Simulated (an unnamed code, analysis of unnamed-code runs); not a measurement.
# Ni2P2O7 (C2/m): does an added hole stay on Ni?, part 2 of 2

Aim: the energy barrier that a trapped hole meets when it moves from one Ni atom to another one nearby in Ni2P2O7 (C2/m). The model is a cell of 88 host atoms.

unnamed code; plane-wave PAW DFT, PBEsol+U; relaxation of all atoms of a supercell at fixed charge in a uniform background; PAW set soft_1.

So far. Step 2 (The cell without the carrier): The largest displacement from an ideal site is 0.013 Å.

### 3. The hole on the first site

The nearest neighbour or neighbours of the site start displaced and the site's starting moment is changed by the carrier's spin, since a carrier doesn't trap itself in the undistorted lattice.

A.relax/input.yaml

```yaml
crystal:
  lattice:
    - [6.41278138, -8.25047767, 0.00100909]
    - [6.41278138, 8.25047767, 0.00100909]
    - [-1.95584229, 0.0, 8.71927883]
  atoms:
    - { symbol: Ni, position: [0.156398, 0.343319, 0.249757], spin: 2.0 }
    - { symbol: Ni, position: [0.343219, 0.156618, 0.249821], spin: -2.0 }
    - { symbol: P, position: [0.388928, 0.388866, 0.046399] }
    - { symbol: P, position: [0.111098, 0.111191, 0.453515] }
    - { symbol: O, position: [-0.000637, 0.000418, -0.00063] }
    - { symbol: O, position: [0.308893, 0.309086, 0.390585] }
    - { symbol: O, position: [0.190591, 0.190775, 0.108889] }
    - { symbol: O, position: [0.193189, 0.0379, 0.361138] }
    - { symbol: O, position: [0.46196, 0.306557, 0.13879] }
    - { symbol: O, position: [0.308564, 0.471699, 0.144133] }
    - { symbol: O, position: [0.03769, 0.193159, 0.361105] }
    - { symbol: Ni, position: [0.156777, 0.343611, 0.749799], spin: 2.0 }
    - { symbol: Ni, position: [0.343443, 0.156759, 0.74978], spin: -2.0 }
    - { symbol: P, position: [0.388754, 0.388924, 0.546044] }
    - { symbol: P, position: [0.110944, 0.111261, 0.953202] }
    - { symbol: O, position: [0.000122, 9.9e-05, 0.500293] }
    - { symbol: O, position: [0.309369, 0.309389, 0.890649] }
    - { symbol: O, position: [0.190795, 0.190895, 0.609088] }
    - { symbol: O, position: [0.192963, 0.037839, 0.860872] }
    - { symbol: O, position: [0.462203, 0.30699, 0.638445] }
    - { symbol: O, position: [0.306781, 0.462249, 0.638553] }
    - { symbol: O, position: [0.037939, 0.193556, 0.860779] }
    - { symbol: Ni, position: [0.156627, 0.843523, 0.249867], spin: 2.0 }
    - { symbol: Ni, position: [0.343449, 0.656788, 0.249803], spin: -3.0 }
    - { symbol: P, position: [0.388807, 0.889026, 0.046188] }
    - { symbol: P, position: [0.110948, 0.611368, 0.453362] }
    - { symbol: O, position: [0.000758, 0.499336, -0.000167] }
    - { symbol: O, position: [0.311054, 0.801881, 0.383581] }
    - { symbol: O, position: [0.198308, 0.689182, 0.116072] }
    - { symbol: O, position: [0.199708, 0.543221, 0.355972] }
    - { symbol: O, position: [0.456707, 0.800104, 0.143639] }
    - { symbol: O, position: [0.306667, 0.962269, 0.138535] }
    - { symbol: O, position: [0.038029, 0.693764, 0.360976] }
    - { symbol: Ni, position: [0.156445, 0.843374, 0.749862], spin: 2.0 }
    - { symbol: Ni, position: [0.3433, 0.656687, 0.749839], spin: -2.0 }
    - { symbol: P, position: [0.388989, 0.888827, 0.546333] }
    - { symbol: P, position: [0.111287, 0.611079, 0.953424] }
    - { symbol: O, position: [-0.000769, 0.500849, 0.499796] }
    - { symbol: O, position: [0.309102, 0.809361, 0.890583] }
    - { symbol: O, position: [0.190711, 0.690912, 0.608986] }
    - { symbol: O, position: [0.193665, 0.538147, 0.861052] }
    - { symbol: O, position: [0.461919, 0.806453, 0.638743] }
    - { symbol: O, position: [0.307026, 0.962353, 0.638608] }
    - { symbol: O, position: [0.037652, 0.692923, 0.861092] }
    - { symbol: Ni, position: [0.6565, 0.343462, 0.249837], spin: 2.0 }
    - { symbol: Ni, position: [0.843247, 0.156671, 0.249819], spin: -2.0 }
    - { symbol: P, position: [0.888988, 0.388803, 0.046231] }
    - { symbol: P, position: [0.611279, 0.111071, 0.453485] }
    - { symbol: O, position: [0.499875, 9.1e-05, -0.000449] }
    - { symbol: O, position: [0.809154, 0.309426, 0.390534] }
    - { symbol: O, position: [0.69061, 0.190901, 0.109015] }
    - { symbol: O, position: [0.693561, 0.038065, 0.36106] }
    - { symbol: O, position: [0.961921, 0.30638, 0.138549] }
    - { symbol: O, position: [0.807185, 0.462408, 0.138641] }
    - { symbol: O, position: [0.537656, 0.192916, 0.361157] }
    - { symbol: Ni, position: [0.656641, 0.343501, 0.749744], spin: 2.0 }
    - { symbol: Ni, position: [0.843419, 0.156736, 0.7498], spin: -2.0 }
    - { symbol: P, position: [0.888666, 0.389103, 0.546203] }
    - { symbol: P, position: [0.611071, 0.111296, 0.953322] }
    - { symbol: O, position: [0.500861, -0.000517, 0.50029] }
    - { symbol: O, position: [0.809197, 0.309325, 0.890597] }
    - { symbol: O, position: [0.690925, 0.190934, 0.609015] }
    - { symbol: O, position: [0.693176, 0.038031, 0.860933] }
    - { symbol: O, position: [0.962296, 0.307238, 0.638484] }
    - { symbol: O, position: [0.806367, 0.462085, 0.63863] }
    - { symbol: O, position: [0.537838, 0.193431, 0.860948] }
    - { symbol: Ni, position: [0.656719, 0.843568, 0.249783], spin: 2.0 }
    - { symbol: Ni, position: [0.843511, 0.656845, 0.249818], spin: -2.0 }
    - { symbol: P, position: [0.888684, 0.88901, 0.0461] }
    - { symbol: P, position: [0.611017, 0.611229, 0.453208] }
    - { symbol: O, position: [0.500476, 0.499823, 0.00038] }
    - { symbol: O, position: [0.809293, 0.809352, 0.390664] }
    - { symbol: O, position: [0.690887, 0.690898, 0.109083] }
    - { symbol: O, position: [0.693179, 0.537987, 0.360858] }
    - { symbol: O, position: [0.962228, 0.807134, 0.138485] }
    - { symbol: O, position: [0.806483, 0.962152, 0.138491] }
    - { symbol: O, position: [0.528498, 0.691873, 0.355556] }
    - { symbol: Ni, position: [0.656463, 0.843376, 0.749816], spin: 2.0 }
    - { symbol: Ni, position: [0.843145, 0.656512, 0.749869], spin: -2.0 }
    - { symbol: P, position: [0.888835, 0.888895, 0.546378] }
    - { symbol: P, position: [0.611187, 0.611129, 0.953537] }
    - { symbol: O, position: [0.499481, 0.499983, 0.498867] }
    - { symbol: O, position: [0.809049, 0.809205, 0.89054] }
    - { symbol: O, position: [0.690459, 0.690604, 0.609035] }
    - { symbol: O, position: [0.693323, 0.537918, 0.861139] }
    - { symbol: O, position: [0.961994, 0.806701, 0.638765] }
    - { symbol: O, position: [0.806654, 0.962114, 0.638706] }
    - { symbol: O, position: [0.537704, 0.693048, 0.861174] }
total_charge: 1
basis:
  ecutwfc: 420
  xc_grid: 2
hamiltonian:
  xc: pbesol
  hubbard:
    sites: [{ species: Ni, l: d, u_eff: 5.0 }]
    projectors: ortho-atomic
  pseudopotentials: { kind: paw, paw: { folder: soft_1 }, xc_functional: pbe }
kpoints:
  mp_grid: { grid: [1, 1, 1] }
magnetization:
  spin_polarized: true
  initial_magnetization: -1
  spin_locking: { lock_magnetization: hard }
scf:
  occupations: { method: fermi_dirac, width: 0.01 }
  max_iter: 120
  lower_state_search: "off"
output:
  forces: true
relax:
  f_tol: 0.015
  max_steps: 70
  escape_saddle: false
checkpoint:
  write: "../A.relax.run"
  compress: false
  write_wavefunctions: true
  write_every: 100000
```

Launch:

```sh
$ dft run input.yaml --threads 4 --pin off --max-ram 18841MiB --backend cpu --events-out ev --progress --plain --runs-dir out
```

Numbers of over 12 decimals in the logs are rounded to 6 here.

The log of the run:

```text
[...]
Crystal: 88 atoms, lattice volume = 922.681 Å³
Basis set: ecut = 420 eV, 18077 PW (Γ), exchange–correlation on 144×144×120 points (8 copies of the dense FFT grid, shifted against one another)
Bands: 440, of which v1, the nominal top of the filled ones, is band 352 counted from 1 (351 counted from 0)
Symmetry: 1 space group operations
[...]
k-points: 1
[...]
Starting moments: Σ|m| = 33 μB on 16 of 88 sites
[...]
SCF iter   1: F=—  HF=-136300.251919 eV  |F-HF|=—  |Δ(HF+E_count)|=         —  Δρ=2.37e-1 (↑2.37e-1 ↓2.32e-1)  dr2=1.35e3  dr2_m=1.35e2  M=-1.000 μB ∫|m|=2.553 μB  β_m=0.30  ethr=3.10e-3  ⟨swp⟩=6.0  Hψ=3628  notcnv=0  defer=95
[...]
SCF iter  27: F=-136123.691654 eV  HF=-136123.691657 eV  |F-HF|=3.42e-6  |Δ(HF+E_count)|=   8.16e-6  Δρ=2.10e-5 (↑2.10e-5 ↓7.90e-6)  dr2=5.22e-6  dr2_m=8.08e-7  M=-1.000 μB ∫|m|=31.150 μB  ethr=8.00e-10  ⟨swp⟩=4.0  Hψ=2767  notcnv=0
SCF 1 converged in 27 iterations: F = -136123.691654 eV  dr2 = 5.22e-6
[...]
relax step   1: F+E_penalty+E_count = -136123.69165375 eV  Δ(F+E_penalty+E_count) = +0.000e0 eV  max|allowed force component| = 2.692e0 eV/Å  Δτ_max = 0.0000 Å  (27 SCF iters, dr2 threshold 5.63e-6 eV, accepted)
[...]
relax step   2: F+E_penalty+E_count = -136124.16972242 eV  Δ(F+E_penalty+E_count) = -4.781e-1 eV  max|allowed force component| = 1.715e0 eV/Å  Δτ_max = 0.0395 Å  (7 SCF iters, dr2 threshold 1.00e-4 eV, accepted)
relax step   3: F+E_penalty+E_count = -136124.48244498 eV  Δ(F+E_penalty+E_count) = -3.127e-1 eV  max|allowed force component| = 9.651e-2 eV/Å  Δτ_max = 0.0696 Å  (7 SCF iters, dr2 threshold 1.00e-4 eV, accepted)
relax step   4: F+E_penalty+E_count = -136124.48504154 eV  Δ(F+E_penalty+E_count) = -2.597e-3 eV  max|allowed force component| = 3.294e-2 eV/Å  Δτ_max = 0.0052 Å  (11 SCF iters, dr2 threshold 5.82e-7 eV, accepted)
relax step   5: F+E_penalty+E_count = -136124.48349690 eV  Δ(F+E_penalty+E_count) = +1.545e-3 eV  max|allowed force component| = 4.914e-2 eV/Å  Δτ_max = 0.0069 Å  (11 SCF iters, rejected (line search))
relax step   6: F+E_penalty+E_count = -136124.48558223 eV  Δ(F+E_penalty+E_count) = -5.407e-4 eV  max|allowed force component| = 1.682e-2 eV/Å  Δτ_max = 0.0032 Å  (13 SCF iters, accepted)
SCF iter   1: F=—  HF=-136124.484966 eV  |F-HF|=—  |Δ(HF+E_count)|=         —  Δρ=2.69e-4 (↑2.69e-4 ↓2.29e-4)  dr2=7.66e-4  dr2_m=1.14e-4  M=-1.000 μB ∫|m|=31.065 μB  β_m=0.30  ethr=2.64e-6  ⟨swp⟩=4.0  Hψ=2038  notcnv=0  defer=142
[...]
SCF iter  11: F=-136124.485777 eV  HF=-136124.485777 eV  |F-HF|=1.57e-8  |Δ(HF+E_count)|=   9.87e-8  Δρ=1.45e-6 (↑1.45e-6 ↓1.21e-6)  dr2=3.25e-8  dr2_m=3.31e-9  M=-1.000 μB ∫|m|=31.065 μB  ethr=1.42e-11  ⟨swp⟩=3.0  Hψ=3073  notcnv=0
SCF 7 converged in 11 iterations: F = -136124.485777 eV  dr2 = 3.25e-8
relax step   7: F+E_penalty+E_count = -136124.48577681 eV  Δ(F+E_penalty+E_count) = -1.946e-4 eV  max|allowed force component| = 1.900e-3 eV/Å  Δτ_max = 0.0076 Å  (11 SCF iters, accepted)
NSCF: frozen V_eff on 1 k-points
[...]
SCF converged after 11 iterations
Stability checked in part: among states of this total moment the steps that led to this state did not find it unstable. No probe was made; neither looks for a lower state of another moment (fixed_total_moment; see scf.lower_state_search)
Magnetization: -1.0000 μB (351.0000 up, 352.0000 down)
Absolute magnetization: 31.0706 μB (∫|ρ↑−ρ↓|, with the PAW one-centre terms)
[...]
Per-site moments (μB) at R_I (Å): [(1.696624, 0.836466), (-1.714894, 0.836874), (0.000383658, 0.632753), [... 85 left out ...]
Free energy (F): -136124.485777 eV
[...]
Internal energy: -136124.478573 eV  (E = F + TS)
E sigma→0 (E₀):  -136124.482175 eV
Entropy (-TS):   -0.007203 eV (-0.082 meV/atom)
Fermi energy:    6.764521 (↑ 6.763240, ↓ 8.454830) eV
[...]
--- Forces (eV/Å), atoms counted from 1 ---
  atom   1  Ni    -0.00051949    -0.00166803    -0.00020147
  atom   2  Ni     0.00047467     0.00090889     0.00047103
  [... 20 atoms left out ...]
  atom  23  Ni    -0.00011703     0.00007361    -0.00048354
  atom  24  Ni    -0.00021137     0.00007204     0.00034170
  [... 1 atom left out ...]
  atom  26  P      0.00141707    -0.00107829     0.00133824
  atom  27  O      0.00024431     0.00086663    -0.00004478
  atom  28  O      0.00033868     0.00033237     0.00006741
  atom  29  O     -0.00057242    -0.00059293    -0.00030948
  atom  30  O      0.00066621     0.00090957     0.00000321
  [... 2 atoms left out ...]
  atom  33  O      0.00038834     0.00112159     0.00017475
  [... 34 atoms left out ...]
  atom  68  Ni    -0.00000824     0.00053112    -0.00001218
  [... 6 atoms left out ...]
  atom  75  O     -0.00138640    -0.00009623    -0.00003987
  [... 13 atoms left out ...]
  max |Σ_I F_I| component: 3.06e-5 eV/Å
--- Band table (eV) ---
[...]
Occupation matrices written to <dir>
--- Relaxed structure (7 steps of the walk, 6 accepted, 0 SCFs on fresh bases) ---
  F+E_penalty+E_count = -136124.48577681 eV   max|allowed force component| = 1.900e-3 eV/Å
  atoms:
    - { symbol: Ni, position: [0.156600, 0.343290, 0.249827] }
    - { symbol: Ni, position: [0.343582, 0.156458, 0.249798] }
    [... 20 atoms left out ...]
    - { symbol: Ni, position: [0.156743, 0.843401, 0.249811] }
    - { symbol: Ni, position: [0.343581, 0.656443, 0.249796] }
    [... 1 atom left out ...]
    - { symbol: P, position: [0.111056, 0.611269, 0.453811] }
    - { symbol: O, position: [0.000198, 0.499875, -0.000116] }
    - { symbol: O, position: [0.309250, 0.809032, 0.390381] }
    - { symbol: O, position: [0.191011, 0.690866, 0.109252] }
    - { symbol: O, position: [0.193097, 0.537930, 0.361051] }
    [... 2 atoms left out ...]
    - { symbol: O, position: [0.038115, 0.693861, 0.361314] }
    [... 34 atoms left out ...]
    - { symbol: Ni, position: [0.843668, 0.656530, 0.249795] }
    [... 6 atoms left out ...]
    - { symbol: O, position: [0.962082, 0.806892, 0.138524] }
    [... 13 atoms left out ...]
```

Wall time 3.9 min (4 threads of Arm Neoverse V2, shared host); peak memory 2.5 GiB.

Step by step:

```csv
step,energy less that of the first step (eV),largest force component (eV/Å)
1,0.0000,2.6923
2,-0.4781,1.7152
3,-0.7908,0.0965
4,-0.7934,0.0329
5,-0.7918,0.0491
6,-0.7939,0.0168
7,-0.7941,0.0019
```

Relaxation step 5 was tried and not accepted.

The atoms that moved most (Å):

| atom | dx | dy | dz | length |
| --- | --- | --- | --- | --- |
| O10 | -0.065 | -0.062 | -0.051 | 0.103 |
| O77 | 0.061 | -0.064 | 0.051 | 0.102 |
| O31 | 0.087 | 0.011 | -0.044 | 0.098 |
| O29 | -0.023 | 0.074 | -0.059 | 0.098 |
| O30 | -0.086 | 0.011 | 0.044 | 0.098 |
| O28 | 0.021 | 0.074 | 0.059 | 0.097 |
| O60 | -0.001 | 0.012 | -0.003 | 0.012 |
| O27 | 0.000 | 0.009 | 0.000 | 0.009 |

The moves above count from the input, in which the site's nearest neighbours were already displaced; the distances below compare with the cell without the carrier.

Distances from Ni24 without and with the hole:

| atom | without (Å) | with (Å) |
| --- | --- | --- |
| O28 | 2.03 | 2.03 |
| O29 | 2.03 | 2.03 |
| O10 | 2.06 | 2.06 |
| O77 | 2.06 | 2.06 |
| O31 | 2.19 | 2.19 |
| O30 | 2.19 | 2.19 |

The largest changes of the moments are -0.02 μB on O86, -0.02 μB on O76 and -0.02 μB on O8. The carrier did not stay on the chosen site.

### 4. What came out

```
carrier trapped on the chosen site     : no
size of the moment change on that site : 0.01 μB
```

What this shows: With PBEsol+U (5 eV) (Ni d 5.0 eV) the hole does not stay on the chosen Ni atom: it is spread over more than 30 atoms in effect, so no hop between such sites was computed. The magnetic order was assumed and need not be the ground state; parallel spins on neighbours help a carrier to spread. The search for lower electronic states was switched off. Another U, a hybrid or another start may give another answer. Keep in mind: sampling at the zone centre alone can move energies of charged and open-shell states by tenths of an eV or more in cells of this size; the images are only 8.9 Å apart; gap and trapping depend on the U chosen (Ni d 5.0 eV).

[Logs are printed without paths, hosts, clocks, repeated set-up lines and the standing remarks that a program may print on its own settings, such as how far it seeks lower states.]

[Hosts, paths, dates, database ids (printed as entryN), source tags and the programs' standing remarks are cut or masked in the printed files.]
